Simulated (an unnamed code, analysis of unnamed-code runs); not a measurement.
# monolayer ReS2 with Sn_S, part 2 of 3

Question: what does Sn_S cost in monolayer ReS2, which spin state does it take, and where do its states lie against the vacuum level? Model: a cell of 48 host atoms with 1 S taken out and 1 Sn put in, with vacuum above and below.

unnamed code; plane-wave PAW DFT, PBE; supercells relaxed in a periodic cell with vacuum, the primitive cell and the final single points with the Coulomb interaction cut along the normal.

So far. Step 4 (Band edges against the vacuum level): The band edges were searched for over the zone, on the density of this mesh. The valence top lies 5.81 eV and the conduction bottom 4.39 eV below the vacuum level: a gap of 1.42 eV.

### Step 5. Relaxing the neutral defect

Level of this step: plane-wave PAW DFT, PBE, fully periodic cell with vacuum; relaxation of a defect in a monolayer at fixed charge, a uniform background where charged (unnamed code).

Atoms start from random displacements, so no symmetry is imposed. The relaxation runs in a plain periodic cell, 17 Å high against 34 Å with the cut-off, with 14 Å between the perfect sheet and its image; that is cheaper, but a defect with a dipole feels the field of its images there. Several total moments are run in turn (0 without spin polarisation, the others held), because an open shell can settle in more than one spin state.

Contents of q0.relax/input.yaml:

```yaml
crystal:
  lattice:
    - [13.0210222, 0.00683548, 0.0]
    - [-6.1859343, 11.21900246, 0.0]
    - [0.0, 0.0, 17.0]
  atoms:
    - { symbol: Re, position: [6.835e-05, -0.00018559, 0.49674348] }
    - { symbol: Re, position: [0.1878935, 0.43855272, 0.5032565] }
    - { symbol: Re, position: [0.48707981, 0.21336647, 0.49917775] }
    - { symbol: Re, position: [0.20088194, 0.22500063, 0.50082223] }
    - { symbol: S, position: [0.29595139, 0.1274425, 0.43038169] }
    - { symbol: S, position: [0.31085986, 0.39605088, 0.42036794] }
    - { symbol: S, position: [0.37710211, 0.04231641, 0.57963218] }
    - { symbol: S, position: [0.14568421, 0.06069993, 0.59234848] }
    - { symbol: S, position: [0.39201059, 0.31092463, 0.56961846] }
    - { symbol: S, position: [0.0644361, 0.14652066, 0.39709735] }
    - { symbol: S, position: [0.12352574, 0.29184647, 0.60290265] }
    - { symbol: S, position: [0.04227756, 0.37766714, 0.40765159] }
    - { symbol: Re, position: [6.835e-05, 0.49981441, 0.49674348] }
    - { symbol: Re, position: [0.1878935, 0.93855272, 0.5032565] }
    - { symbol: Re, position: [0.48707981, 0.71336647, 0.49917775] }
    - { symbol: Re, position: [0.20088194, 0.72500063, 0.50082223] }
    - { symbol: S, position: [0.29595139, 0.6274425, 0.43038169] }
    - { symbol: S, position: [0.31085986, 0.89605088, 0.42036794] }
    - { symbol: S, position: [0.37710211, 0.54231641, 0.57963218] }
    - { symbol: S, position: [0.14568421, 0.56069993, 0.59234848] }
    - { symbol: S, position: [0.39201059, 0.81092463, 0.56961846] }
    - { symbol: S, position: [0.0644361, 0.64652066, 0.39709735] }
    - { symbol: S, position: [0.12352574, 0.79184647, 0.60290265] }
    - { symbol: S, position: [0.04227756, 0.87766714, 0.40765159] }
    - { symbol: Re, position: [0.50006835, -0.00018559, 0.49674348] }
    - { symbol: Re, position: [0.6878935, 0.43855272, 0.5032565] }
    - { symbol: Re, position: [0.98707981, 0.21336647, 0.49917775] }
    - { symbol: Re, position: [0.70088194, 0.22500063, 0.50082223] }
    - { symbol: S, position: [0.79595139, 0.1274425, 0.43038169] }
    - { symbol: S, position: [0.81085986, 0.39605088, 0.42036794] }
    - { symbol: S, position: [0.87710211, 0.04231641, 0.57963218] }
    - { symbol: S, position: [0.64568421, 0.06069993, 0.59234848] }
    - { symbol: S, position: [0.89201059, 0.31092463, 0.56961846] }
    - { symbol: S, position: [0.5644361, 0.14652066, 0.39709735] }
    - { symbol: S, position: [0.62352574, 0.29184647, 0.60290265] }
    - { symbol: S, position: [0.54227756, 0.37766714, 0.40765159] }
    - { symbol: Re, position: [0.50006835, 0.49981441, 0.49674348] }
    - { symbol: Re, position: [0.6878935, 0.93855272, 0.5032565] }
    - { symbol: Re, position: [0.98707981, 0.71336647, 0.49917775] }
    - { symbol: Re, position: [0.70088194, 0.72500063, 0.50082223] }
    - { symbol: S, position: [0.79595139, 0.6274425, 0.43038169] }
    - { symbol: S, position: [0.81085986, 0.89605088, 0.42036794] }
    - { symbol: S, position: [0.87710211, 0.54231641, 0.57963218] }
    - { symbol: Sn, position: [0.64568421, 0.56069993, 0.59234848] }
    - { symbol: S, position: [0.89201059, 0.81092463, 0.56961846] }
    - { symbol: S, position: [0.5644361, 0.64652066, 0.39709735] }
    - { symbol: S, position: [0.62352574, 0.79184647, 0.60290265] }
    - { symbol: S, position: [0.54227756, 0.87766714, 0.40765159] }
basis:
  ecutwfc: 420
  xc_grid: 2
hamiltonian:
  xc: pbe
kpoints:
  mp_grid: { grid: [2, 2, 1] }
scf:
  occupations: { method: fixed }
  max_iter: 100
output:
  forces: true
relax:
  f_tol: 0.02
  max_steps: 80
  random_displacement: { amplitude: 0.03, seed: 6985 }
```

Run with:

```bash
dft run input.yaml --threads 8 --pin off --max-ram 13189MiB --backend cpu --events-out ev --progress --plain --runs-dir out
```

Numbers of over 12 decimals in the logs are rounded to 6 here.

The program printed:

```text
[...]
Crystal: 48 atoms, lattice volume = 2484.128 Å³
Basis set: ecut = 420 eV, 48543 PW (Γ), exchange–correlation on 180×180×240 points (8 copies of the dense FFT grid, shifted against one another)
Bands: 268, of which v1, the nominal top of the filled ones, is band 220 counted from 1 (219 counted from 0)
Symmetry: 1 space group operations
k-points: 4
[...]
SCF iter   1: F=—  HF=-207899.307504 eV  |F-HF|=—  |Δ(HF+E_count)|=         —  Δρ=4.80e-3  dr2=7.23e-1  ethr=1.77e-3  ⟨swp⟩=6.0  Hψ=3825  notcnv=0  defer=181
[...]
SCF iter  11: F=-207899.273578 eV  HF=-207899.273580 eV  |F-HF|=2.64e-6  |Δ(HF+E_count)|=   2.01e-6  Δρ=9.82e-6  dr2=4.72e-6  ethr=2.27e-9  ⟨swp⟩=3.0  Hψ=3904  notcnv=0
SCF 1 converged in 11 iterations: F = -207899.273578 eV  dr2 = 4.72e-6
[...]
relax step   1: F+E_penalty+E_count = -207899.27357763 eV  Δ(F+E_penalty+E_count) = +0.000e0 eV  max|allowed force component| = 8.547e0 eV/Å  Δτ_max = 0.0000 Å  (11 SCF iters, dr2 threshold 1.00e-5 eV, accepted)
[...]
relax step   2: F+E_penalty+E_count = -207901.42422900 eV  Δ(F+E_penalty+E_count) = -2.151e0 eV  max|allowed force component| = 2.559e0 eV/Å  Δτ_max = 0.1908 Å  (22 SCF iters, dr2 threshold 1.00e-4 eV, accepted)
relax step   3: F+E_penalty+E_count = -207902.02761908 eV  Δ(F+E_penalty+E_count) = -6.034e-1 eV  max|allowed force component| = 2.121e0 eV/Å  Δτ_max = 0.1949 Å  (13 SCF iters, dr2 threshold 1.00e-4 eV, accepted)
relax step   4: F+E_penalty+E_count = -207902.43904323 eV  Δ(F+E_penalty+E_count) = -4.114e-1 eV  max|allowed force component| = 7.101e-1 eV/Å  Δτ_max = 0.1952 Å  (9 SCF iters, dr2 threshold 1.00e-4 eV, accepted)
relax step   5: F+E_penalty+E_count = -207902.58931126 eV  Δ(F+E_penalty+E_count) = -1.503e-1 eV  max|allowed force component| = 7.843e-1 eV/Å  Δτ_max = 0.1747 Å  (8 SCF iters, dr2 threshold 5.65e-5 eV, accepted)
relax step   6: F+E_penalty+E_count = -207902.74992031 eV  Δ(F+E_penalty+E_count) = -1.606e-1 eV  max|allowed force component| = 7.257e-1 eV/Å  Δτ_max = 0.2000 Å  (8 SCF iters, dr2 threshold 6.89e-5 eV, accepted)
relax step   7: F+E_penalty+E_count = -207902.82349707 eV  Δ(F+E_penalty+E_count) = -7.358e-2 eV  max|allowed force component| = 4.735e-1 eV/Å  Δτ_max = 0.1950 Å  (7 SCF iters, dr2 threshold 1.00e-4 eV, accepted)
relax step   8: F+E_penalty+E_count = -207902.86022376 eV  Δ(F+E_penalty+E_count) = -3.673e-2 eV  max|allowed force component| = 2.205e-1 eV/Å  Δτ_max = 0.0442 Å  (6 SCF iters, dr2 threshold 9.54e-5 eV, accepted)
relax step   9: F+E_penalty+E_count = -207902.82941401 eV  Δ(F+E_penalty+E_count) = +3.081e-2 eV  max|allowed force component| = 3.757e-1 eV/Å  Δτ_max = 0.0789 Å  (8 SCF iters, dr2 threshold 1.05e-5 eV, rejected (line search))
relax step  10: F+E_penalty+E_count = -207902.87401208 eV  Δ(F+E_penalty+E_count) = -1.379e-2 eV  max|allowed force component| = 5.186e-2 eV/Å  Δτ_max = 0.0320 Å  (11 SCF iters, accepted)
relax step  11: F+E_penalty+E_count = -207902.87467232 eV  Δ(F+E_penalty+E_count) = -6.602e-4 eV  max|allowed force component| = 3.060e-2 eV/Å  Δτ_max = 0.0064 Å  (8 SCF iters, accepted)
[...]
relax step  12: F+E_penalty+E_count = -207902.87492572 eV  Δ(F+E_penalty+E_count) = -2.534e-4 eV  max|allowed force component| = 5.752e-3 eV/Å  Δτ_max = 0.0019 Å  (7 SCF iters, accepted)
[...]
the band table was solved once a step of the walk had ended and its energy, with any forces and stress, was formed, with the checks that follow a solve (4991 applications of the Hamiltonian). They found nothing against the state; [...]
SCF converged after 7 iterations
Free energy (F): -207902.874926 eV
[...]
Internal energy: -207902.874926 eV  (E = F + TS)
E sigma→0 (E₀):  -207902.874926 eV
Fermi energy:    0.559305 eV
[...]
--- Forces (eV/Å), atoms counted from 1 ---
  atom   1  Re     0.00138927    -0.00014082    -0.00226997
  atom   2  Re    -0.00225426     0.00102910     0.00022361
  [... 6 atoms left out ...]
  atom   9  S     -0.00128151     0.00034810     0.00065670
  [... 16 atoms left out ...]
  atom  26  Re     0.00430866    -0.00575243    -0.00203958
  [... 8 atoms left out ...]
  atom  35  S     -0.00204531     0.00200832     0.00128795
  [... 1 atom left out ...]
  atom  37  Re     0.00357297    -0.00145675     0.00214664
  [... 2 atoms left out ...]
  atom  40  Re    -0.00388446    -0.00234098     0.00210525
  atom  41  S     -0.00050390     0.00109189    -0.00042486
  [... 1 atom left out ...]
  atom  43  S      0.00160538    -0.00048180    -0.00143184
  atom  44  Sn    -0.00145802     0.00157662    -0.00207723
  atom  45  S     -0.00100579     0.00032760     0.00058302
  [... 1 atom left out ...]
  atom  47  S     -0.00370520     0.00340760    -0.00069106
  [... 1 atom left out ...]
  max |Σ_I F_I| component: 3.98e-5 eV/Å
--- Band table (eV) ---
[...]
[... further k-points left out ...]
--- Relaxed structure (12 steps of the walk, 11 accepted, 0 SCFs on fresh bases) ---
  F+E_penalty+E_count = -207902.87492572 eV   max|allowed force component| = 5.752e-3 eV/Å
  atoms:
    - { symbol: Re, position: [-0.000887, -0.002437, 0.495664] }
    - { symbol: Re, position: [0.186449, 0.437755, 0.501830] }
    [... 6 atoms left out ...]
    - { symbol: S, position: [0.392709, 0.312180, 0.567345] }
    [... 16 atoms left out ...]
    - { symbol: Re, position: [0.689636, 0.450444, 0.502253] }
    [... 8 atoms left out ...]
    - { symbol: S, position: [0.626066, 0.299849, 0.602035] }
    [... 1 atom left out ...]
    - { symbol: Re, position: [0.496642, 0.498602, 0.491868] }
    [... 2 atoms left out ...]
    - { symbol: Re, position: [0.703429, 0.716482, 0.498729] }
    - { symbol: S, position: [0.801920, 0.630028, 0.424106] }
    [... 1 atom left out ...]
    - { symbol: S, position: [0.875080, 0.546384, 0.577908] }
    - { symbol: Sn, position: [0.613771, 0.542064, 0.635955] }
    - { symbol: S, position: [0.889212, 0.804349, 0.568607] }
    [... 1 atom left out ...]
    - { symbol: S, position: [0.623475, 0.782196, 0.602805] }
    [... 1 atom left out ...]
```

Run time: 10 min. Hardware: 8 threads of Arm Neoverse N1, shared host; peak memory 11 GiB.

In the next tables energies count from the displaced start, and moves from the positions in the input.

The steps of the relaxation:

```tsv
step	energy less that of the first step (eV)	largest force component (eV/Å)
1	0.0000	8.5470
2	-2.1507	2.5590
3	-2.7540	2.1212
4	-3.1655	0.7101
5	-3.3157	0.7843
6	-3.4763	0.7257
7	-3.5499	0.4735
8	-3.5866	0.2205
9	-3.5558	0.3757
10	-3.6004	0.0519
11	-3.6011	0.0306
12	-3.6013	0.0058
```

Relaxation step 9 was tried and not accepted.

The atoms that moved most (Å, from the sites as typed, ahead of the random displacement, the mean shift of all atoms taken out):

```tsv
atom	dx	dy	dz	length
Sn44	-0.303	-0.208	0.743	0.829
Re26	-0.054	0.135	-0.016	0.146
Re40	0.083	-0.094	-0.034	0.130
S41	0.059	0.031	-0.105	0.125
S47	0.056	-0.107	0.000	0.121
S35	-0.019	0.091	-0.013	0.094
Re37	-0.040	-0.012	-0.082	0.092
S43	-0.054	0.047	-0.028	0.077
```

Neighbours of the ideal centre at the end:

```tsv
atom	distance (Å)
Sn44	0.838
Re26	2.323
Re40	2.368
Re37	2.407
S47	2.998
S43	3.085
S45	3.226
S35	3.227
```

All neutral relaxations:

```tsv
moment (μB)	filling	outcome	structures computed	largest displacement from the input (Å)	added thickness (Å)	time
0	fixed	converged	12	0.83	0.62	10 min
2	smeared	converged	8	0.71	0.56	18 min
```

With the common shift of the atoms taken out, the largest displacement is 0.83 Å, and the sheet with its defect is 0.62 Å thicker than the perfect one.

[end of part 2 of 3]

[Logs are printed without paths, hosts, clocks, repeated set-up lines and the standing remarks that a program may print on its own settings, such as how far it seeks lower states.]

[Hosts, paths, dates, database ids (printed as entryN), source tags and the programs' standing remarks are cut or masked in the printed files.]

[Maps of the electrostatic potential energy from the unnamed code leave out the sawtooth potential of an applied field or a dipole correction, so their vacuum need not be flat.]
